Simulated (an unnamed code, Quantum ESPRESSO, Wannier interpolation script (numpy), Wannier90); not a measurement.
# Tc: intrinsic spin Hall effect, part 2 of 2

Aim: the intrinsic spin Hall conductivity of Tc and its change with filling.

Quantum ESPRESSO and Wannier90; PBE, plane waves, spinors with spin–orbit coupling; Wannier interpolation.

So far. Step 2 (The state with spin–orbit coupling): The run, held to time reversal, converged; its Fermi energy lies at 22.71 eV on this program's zero.

**7. Check of the interpolation**

Level of this step: PBE plane-wave DFT on spinors with spin-orbit coupling, PseudoDojo norm-conserving fully relativistic potentials; Wannier interpolation (Wannier90).

Before any sum the model is held against the path.

File w.win:

```
(the same file with)
geninterp = true
```

The run is started by

```sh
$ OMP_NUM_THREADS=1 postw90.x w > geninterp.out
```

Log:

```text
[excerpt: banners, tables of k-points and intermediate centres left out]
                                    SYSTEM
                                    ------
                              Lattice Vectors (Ang)
                    a_1     2.740000   0.000000   0.000000
                    a_2    -1.370000   2.372910   0.000000
                    a_3     0.000000   0.000000   4.398000
                   Unit Cell Volume:      28.59479  (Ang^3)
                        Reciprocal-Space Vectors (Ang^-1)
                    b_1     2.293133   1.323941  -0.000000
                    b_2     0.000000   2.647882   0.000000
                    b_3     0.000000  -0.000000   1.428646
 *----------------------------------------------------------------------------*
 |   Site       Fractional Coordinate          Cartesian Coordinate (Ang)     |
 +----------------------------------------------------------------------------+
 | tc   1   0.33333   0.66667   0.25000   |   -0.00000   1.58194   1.09950    |
 | tc   2   0.66667   0.33333   0.75000   |    1.37000   0.79097   3.29850    |
 *----------------------------------------------------------------------------*
 *-------------------------------- POSTW90 -----------------------------------*
 |  Number of Wannier Functions               :                36             |
 |  Number of electrons per state             :                 1             |
 |  Scissor shift applied to conduction bands :             0.000             |
 |  Number of valence bands                   :       not defined             |
 |  Fermi energy (eV)                         :             0.000             |
 |  Output verbosity (1=low, 5=high)          :                 1             |
 |  Timing Level (1=low, 5=high)              :                 1             |
[... cut ...]
 *----------------------------------------------------------------------------*
 *----------------------------------------------------------------------------*
 *------------------------Generic Band Interpolation--------------------------*
 |  Compute Properties at given k-points      :                 T             |
 |  Calculate band gradients                  :                 F             |
 |  Write data into a single file             :                 T             |
 *----------------------------------------------------------------------------*
 *---------------------------------- K-MESH ----------------------------------*
 +----------------------------------------------------------------------------+
 |                    Distance to Nearest-Neighbour Shells                    |
 |                    ------------------------------------                    |
 |          Shell             Distance (Ang^-1)          Multiplicity         |
 |          -----             -----------------          ------------         |
 +----------------------------------------------------------------------------+
 | The b-vectors are chosen automatically                                     |
 | The following shells are used:                       1,  2                 |
 +----------------------------------------------------------------------------+
 |                        Shell   # Nearest-Neighbours                        |
 |                        -----   --------------------                        |
 |                          1               6                                 |
 |                          2               2                                 |
 +----------------------------------------------------------------------------+
 | Completeness relation is fully satisfied [Eq. (B1), PRB 56, 12847 (1997)]  |
 +----------------------------------------------------------------------------+
 |                  b_k Vectors (Ang^-1) and Weights (Ang^2)                  |
 |                  ----------------------------------------                  |
 |            No.         b_k(x)      b_k(y)      b_k(z)        w_b           |
 |            ---        --------------------------------     --------        |
 +----------------------------------------------------------------------------+
 |                           b_k Directions (Ang^-1)                          |
 |                           -----------------------                          |
 |            No.           x           y           z                         |
 |            ---        --------------------------------                     |
 +----------------------------------------------------------------------------+
 Reading restart information from file w.chk :
 written on   at 19:50:44 ... done
 *---------------------------------------------------------------------------*
 |                      Generic Band Interpolation routines                  |
 *---------------------------------------------------------------------------*
 |                                All done.                                  |
 *---------------------------------------------------------------------------*
 *===========================================================================*
 *===========================================================================*
 All done: postw90 exiting
```

Wannier model against the run's bands. Electronic bands along the path, in eV, zero at the Fermi level; # counts the bands kept:

```tsv
point	#11	#12	#13	#14	#15	#16	#17	#18
Γ	-1.04	-1.04	-0.80	-0.80	-0.25	-0.25	-0.13	-0.13
halfway	-1.23	-1.23	-0.62	-0.62	0.23	0.23	0.37	0.37
M	-1.01	-1.01	-0.59	-0.59	2.87	2.87	3.18	3.18
halfway	-1.46	-1.46	-0.47	-0.47	2.40	2.40	2.81	2.81
K	-1.94	-1.94	-0.12	-0.12	2.17	2.17	2.28	2.28
halfway	-1.47	-1.47	-0.48	-0.48	0.07	0.07	1.09	1.09
Γ	-1.04	-1.04	-0.80	-0.80	-0.25	-0.25	-0.13	-0.13
halfway	-1.36	-1.36	-1.16	-1.16	-0.06	-0.06	0.53	0.53
A	-1.83	-1.83	-1.69	-1.69	-1.67	-1.67	1.69	1.69
halfway	-1.51	-1.51	-0.49	-0.49	-0.46	-0.46	1.72	1.72
L	0.05	0.05	1.33	1.33	1.34	1.34	3.15	3.15
```

The same for DFT:

```tsv
point	#11	#12	#13	#14	#15	#16	#17	#18
Γ	-1.04	-1.04	-0.80	-0.80	-0.25	-0.25	-0.13	-0.13
M	-1.01	-1.01	-0.59	-0.59	2.87	2.87	3.18	3.18
K	-1.94	-1.94	-0.12	-0.12	2.17	2.17	2.28	2.28
Γ	-1.04	-1.04	-0.80	-0.80	-0.25	-0.25	-0.13	-0.13
A	-1.84	-1.84	-1.67	-1.67	-1.67	-1.67	1.75	1.75
L	0.05	0.05	1.34	1.34	1.34	1.34	3.12	3.12
```

This step gave:

```yaml
miss_along_the_path_near_the_fermi_energy_r_m_s: 0.0067 eV
miss_along_the_path_near_the_fermi_energy_largest: 0.0287 eV
```

**8. Sums over the zone**

Now the model is summed over the zone. Several meshes show the convergence; the finer ones use the symmetry of the state to skip equivalent points.

A script takes Wannier90's subspace and gauge as they are, with no iterations of its own, and reads the exact spin matrices. Pairs of states closer than 0.02 eV are damped in the spin and orbital sums (the key broadening serves the optics alone). Meshes are rounded to multiples of the Wannier mesh, and the results are averaged over the point group, which imposes its zeros and equalities. The key l_leaves_out drops the listed p shells from the orbital operator. 

File berry.in:

```
seed = w
model = wannier90
reduce_mesh = true
fermi_energy = 22.71373
temperature = 100
threads = 2
electrons = 14
meshes = 24 24 12  54 54 27  78 78 39
outer_window = 15.12 66.72
frozen_window = 15.12 25.71
l_leaves_out = 2 5  # p shells of the metals
broadening = 0.2
```

The run is started by

```sh
$ python berry.py berry.in
```

Log:

```text
Wannier interpolation of Berry-phase quantities

 bands 74, functions 36, k-points 108 (6 6 3), neighbours 8
 states in the outer window: 68 to 72; frozen: 16 to 24
 subspace: Omega_I = 30.7781 A^2 [...]; least singular value of the projections 6.67e-02; [...]; share on the trial orbitals 0.9825
 total spread 39.0812 A^2
   n      centre (A)                     spread (A^2)
   1    0.6961    1.9591    1.3859     1.2428
   2    0.6959    1.9590    1.3862     1.2427
   3   -0.3645    1.9170    0.6525     1.1857
   4   -0.3649    1.9169    0.6526     1.1856
   5   -0.6218    1.9108    1.4611     1.2176
   6   -0.6216    1.9107    1.4612     1.2176
[...]
sums are averaged over 48 operations of the point group (24 with time reversal)
 Fermi level of the model for 14 electrons at 100 K: 22.6246 eV (-89 meV from the typed one)
 model ready after 9 s

 anomalous Hall conductivity at the Fermi level (S/cm)
   mesh            T = 0: yz          zx          xy    |  T: yz          zx          xy       seconds   points summed
   24   24   12          0.0         0.0         0.0  |         0.0         0.0         0.0      10.2      6912
   54   54   27          0.0         0.0         0.0  |         0.0         0.0         0.0       9.6      6480
   78   78   39          0.0         0.0         0.0  |         0.0         0.0         0.0      23.4     15876
 mesh 24 24 12: spin Hall z:xy x:yz y:zx    -358.0     -48.0    -105.1; orbital    4061.2    5148.9    4283.4; Nernst   0.000   0.000   0.000
 mesh 54 54 27: spin Hall z:xy x:yz y:zx    -224.0     -34.7     -87.4; orbital    3979.5    5133.9    4271.8; Nernst   0.000   0.000   0.000
 mesh 78 78 39: spin Hall z:xy x:yz y:zx     -94.2      -0.1     -84.5; orbital    3959.0    5130.8    4317.2; Nernst   0.000   0.000   0.000
 largest part removed by the averaging on the shifted mesh 24 24 12 (noise of model and mesh): ahc 4, shc 74, ohc 174

 at the Fermi level, T = 100 K: states below 14.006, density of states 1.890 /eV a cell
[...]
plasma energies xx yy zz (eV):    7.672    7.672    9.162
[...]
spin Hall conductivity ((hbar/e) S/cm); rows current, columns field
   x         0.0        0.0        0.0
             0.0        0.0       -0.1
             0.0       84.5        0.0
   y         0.0        0.0        0.1
             0.0        0.0        0.0
           -84.5        0.0        0.0
   z         0.0      -94.2        0.0
            94.2        0.0        0.0
             0.0        0.0        0.0
 orbital (atom-centred) Hall conductivity ((hbar/e) S/cm); rows current, columns field
   x         0.0        0.0        0.0
             0.0        0.0     5130.8
             0.0    -4317.2        0.0
   y         0.0        0.0    -5130.8
             0.0        0.0        0.0
          4317.2        0.0        0.0
   z         0.0     3959.0        0.0
         -3959.0        0.0        0.0
             0.0        0.0        0.0
[...]
done after 52 s
```

Run time: 53 s. Hardware: 2 threads; peak memory 0.49 GiB.

Counting electrons on the dense mesh moves the Fermi energy by -89 meV from the typed one; the mesh and smearing of the self-consistent run and the miss of the model all enter. All sums of the script use the moved value.

The model follows the run's bands within 1.5 eV of the Fermi energy to 6.7 meV r.m.s. and 29 meV at worst, inside the 50 and 400 meV that were set as limits.

On the meshes from coarse to fine the spin Hall component z:xy at 100 K reads -358, -224 and -94 (hbar/e) S/cm. The last step changes it by about 138 %, so the sum is not converged.

T = 100 K, mesh [78, 78, 39]. Table of spin Hall conductivity by shift of the Fermi energy, zero at the neutral filling; values in (hbar/e) S/cm:

```tsv
shift of the Fermi energy (eV)	z:xy	x:yz	y:zx
-1.50	-770	-973	-1014
-1.35	-728	-998	-1157
-1.20	-731	-766	-881
-1.05	-196	-636	-684
-0.95	288	-299	-228
-0.80	34	-426	-510
-0.65	-186	-312	-334
-0.50	-123	-374	-306
-0.35	-133	-255	-341
-0.20	-259	-258	-325
-0.05	-188	77.4	19.8
0.00	-94.2	-0.1	-84.5
0.05	-161	23.9	-107
0.20	-176	82.5	8.2
0.35	-96.6	157	186
0.50	-129	106	238
0.65	-132	61.4	232
0.80	-162	-75.5	77.5
0.95	-108	-61.6	57.6
1.05	-87.6	-52.8	48.1
1.20	-10.7	-26.4	53.6
1.35	81.9	62.8	71
1.50	96.5	74.3	18.4
```

Lorentzian half width 0.2 eV; sound only where both levels lie in the frozen window. Table of interband conductivity by photon energy:

```tsv
photon energy (eV)	Re xx = Re yy (S/cm)	Re zz (S/cm)
0.0000	4031	4864
0.2500	4827	5607
0.5000	6468	6880
0.7500	7325	6769
1.0000	7359	6268
1.2500	7481	6869
1.5000	8225	7752
1.7500	9618	8190
2.0000	10866	8305
2.2500	11518	9118
2.5000	11883	9456
2.7500	12369	9239
3.0000	13637	9790
3.2500	15040	11000
3.5000	15467	11646
3.7500	12931	11704
4.0000	10734	12035
4.2500	9235	12629
4.5000	8283	11195
4.7500	7878	8857
5.0000	7500	7276
5.2500	6610	6258
5.5000	5445	5526
5.7500	4737	4931
6.0000	4255	4412
```

**9. Spin Hall conductivity by postw90**

postw90 gives one component by its own formula, as a check of size and sign.

File w.win:

```
(the same file with)
berry = true
berry_task = shc
shc_method = qiao
berry_kmesh = 18 18 9
shc_alpha = 1
shc_beta = 2
shc_gamma = 3
kubo_adpt_smr = false
kubo_smr_fixed_en_width = 0.02
fermi_energy_min = 21.7137
fermi_energy_max = 23.7137
fermi_energy_step = 0.1
```

The run is started by

```sh
$ OMP_NUM_THREADS=1 mpirun -n 2 postw90.x w > shc.out
```

Log:

```text
[excerpt: banners, tables of k-points and intermediate centres left out]
                                    SYSTEM
                                    ------
                              Lattice Vectors (Ang)
                    a_1     2.740000   0.000000   0.000000
                    a_2    -1.370000   2.372910   0.000000
                    a_3     0.000000   0.000000   4.398000
                   Unit Cell Volume:      28.59479  (Ang^3)
                        Reciprocal-Space Vectors (Ang^-1)
                    b_1     2.293133   1.323941  -0.000000
                    b_2     0.000000   2.647882   0.000000
                    b_3     0.000000  -0.000000   1.428646
 *----------------------------------------------------------------------------*
 |   Site       Fractional Coordinate          Cartesian Coordinate (Ang)     |
 +----------------------------------------------------------------------------+
 | tc   1   0.33333   0.66667   0.25000   |   -0.00000   1.58194   1.09950    |
 | tc   2   0.66667   0.33333   0.75000   |    1.37000   0.79097   3.29850    |
 *----------------------------------------------------------------------------*
 *-------------------------------- POSTW90 -----------------------------------*
 |  Number of Wannier Functions               :                36             |
 |  Number of electrons per state             :                 1             |
 |  Scissor shift applied to conduction bands :             0.000             |
 |  Number of valence bands                   :       not defined             |
 |  Fermi energy     :      21 steps from   21.714 to   23.714 eV             |
 |  Output verbosity (1=low, 5=high)          :                 1             |
 |  Timing Level (1=low, 5=high)              :                 1             |
[... cut ...]
 +----------------------------------------------------------------------------+
 | Completeness relation is fully satisfied [Eq. (B1), PRB 56, 12847 (1997)]  |
 +----------------------------------------------------------------------------+
 |                  b_k Vectors (Ang^-1) and Weights (Ang^2)                  |
 |                  ----------------------------------------                  |
 |            No.         b_k(x)      b_k(y)      b_k(z)        w_b           |
 |            ---        --------------------------------     --------        |
 +----------------------------------------------------------------------------+
 |                           b_k Directions (Ang^-1)                          |
 |                           -----------------------                          |
 |            No.           x           y           z                         |
 |            ---        --------------------------------                     |
 +----------------------------------------------------------------------------+
 Reading restart information from file w.chk :
 written on   at 19:50:44 ... done
 Reading overlaps from w.mmn in get_AA_R
 Reading spin matrices from w.spn in get_SS_R : Created
 Reading spin matrices from w.spn in get_SHC_R : Created
 Reading overlaps from w.mmn in get_SHC_R
 Properties calculated in module  b e r r y
   * Spin Hall Conductivity
     Qiao's SHC (Phys.Rev.B 98.214402)
     Fermi energy scan
 Calculation started
   k-points       wall      diff
 Interpolation grid: 18 18 9
 Using fixed smearing
       fixed smearing width    0.020 eV
 Output data files related to Spin Hall conductivity:
   * w-shc-fermiscan.dat
 All done: postw90 exiting
```

T = 0 K, mesh [18, 18, 9]. Table of spin Hall conductivity, z:xy by shift of the Fermi energy, zero at the Fermi energy typed for the model:

```tsv
shift of the Fermi energy (eV)	spin Hall conductivity, z:xy ((hbar/e) S/cm)
-1.000	321
-0.900	-182
-0.800	-345
-0.700	-28.8
-0.600	-782
-0.500	-1639
-0.400	-263
-0.300	32.9
-0.200	207
-0.100	-40.5
0.000	-105
0.100	-129
0.200	-202
0.300	-219
0.400	-106
0.500	-142
0.600	-97.6
0.700	-172
0.800	-167
0.900	43.1
1.000	112
```

The scan is centred on the Fermi energy typed for the model. At zero temperature and on this coarse mesh it is a rough check: at zero shift it gives -105, and the dense sum at 100 K gave -94.2 for this component, at a Fermi energy moved by -89 meV.

**10. Results**

* spin Hall conductivity z:xy (spin:current,field) at 100 K: -94 (hbar/e) S/cm
* Wannier functions: 36, miss along the path 6.7 meV r.m.s. near the Fermi energy

What this shows: The spin Hall conductivity z:xy is -94 (hbar/e) S/cm (in doubt, see below). In doubt: the spin Hall value (not converged in the mesh; on the coarsest mesh the averaging over the point group removed a part that isn't small against it). Only the intrinsic part is computed; wherever there are carriers, scattering adds side-jump and skew parts of either sign.

[Logs and program files are shortened in this print: banners, set-up blocks, solver, clock and traceback lines can be left out without a mark of their own.]

[Logs are printed without paths, hosts, clocks, repeated set-up lines and the standing remarks that a program may print on its own settings, such as how far it seeks lower states.]

[Hosts, paths, dates, database ids (printed as entryN), source tags and the programs' standing remarks are cut or masked in the printed files.]

[Where a cell is said to come from a database of computed structures, the database is the Materials Project.]

[Lattice constants of own cells that a recipe calls measured were typed without a cited source.]

[This study's Quantum ESPRESSO runs used version 7.5.]
